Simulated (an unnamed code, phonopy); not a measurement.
# TlCl: gap against volume, fitted and tested on a withheld row

The database entry behind the starting cell differs from later determinations by our own check (0.1 to 0.3 % short, probably kX units), so it need not match the best structure at ambient conditions.

System: TlCl, 1 Tl and 1 Cl in the cell, space group Pm-3m. From the study “Grüneisen parameters and expansion of TlCl (Pm-3m)”.

Method: DFT PBE, scalar-relativistic, plane waves, PAW (unnamed code). Settings shared by all rows: cutoff 420 eV. Imaginary modes appear at V/V0 = 0.97, 0.985, 1, 1.015, 1.03 and 1.05, so too few stable volumes remain for a free-energy fit.

Computed values, one withheld:

| volume (Å³/atom) | gap (eV) |
| --- | --- |
| 28.766 | 2.126 |
| 29.211 | 2.163 |
| 29.656 | ? |
| 30.101 | 2.231 |
| 30.545 | 2.262 |
| 31.139 | 2.302 |

Choose a law, fit it, and give the withheld gap (volume = 29.656 Å³/atom).

**Law.** While the same band edges bound the gap, it moves smoothly with the deformation; a parabola in u = ln(V/30.101) holds the slope and its change. In symbols, E_g = c0 + c1 u + c2 u², with gap in eV.

**Fit.** Least squares on 5 rows gives c0 = 2.23088, c1 = 2.18603 and c2 = -2.71883.

```
volume (Å³/atom)          u  computed     fit  computed − fit
          28.766  -0.045364     2.126  2.1261         -0.0001
          29.211  -0.030013     2.163  2.1628          0.0002
          30.101          0     2.231  2.2309          0.0001
          30.545   0.014643     2.262  2.2623         -0.0003
          31.139   0.033903     2.302  2.3019          0.0001
```

The slope at u = 0 is 2.19 eV per unit of ln V, the volume deformation potential of the gap.

**Prediction.** At volume = 29.656 Å³/atom, u = -0.014894, so the law predicts 2.1977 eV. The computed value is 2.198 eV, within one unit of its last digit of the prediction. The row lies between fitted rows, so this is an interpolation. The miss is of the size of the rounding of the printed values.

Measured cost of this study's runs, whether or not they are used above (unnamed code, PBE, TlCl, 2 atoms, cutoff 420 eV), all on 2 threads of Arm Neoverse V2, shared host:

| run | k-mesh | q-mesh | runs | wall time |
| --- | --- | --- | --- | --- |
| SCF | 6×6×6 | – | 1 | 1.1 s |
| cell relaxation | 8×8×8 | – | 2 | 3.3 to 3.5 s each |
| DFPT phonons | 8×8×8 | 4×4×4 | 6 | 2.8 to 3.3 min each |
| SCF | 8×8×8 | – | 5 | 0.94 to 2.3 s each |

[Logs are printed without paths, hosts, clocks, repeated set-up lines and the standing remarks that a program may print on its own settings, such as how far it seeks lower states.]

[Hosts, paths, dates, database ids (printed as entryN), source tags and the programs' standing remarks are cut or masked in the printed files.]

[A step with changed settings may run another functional than the one named; its input shows which.]
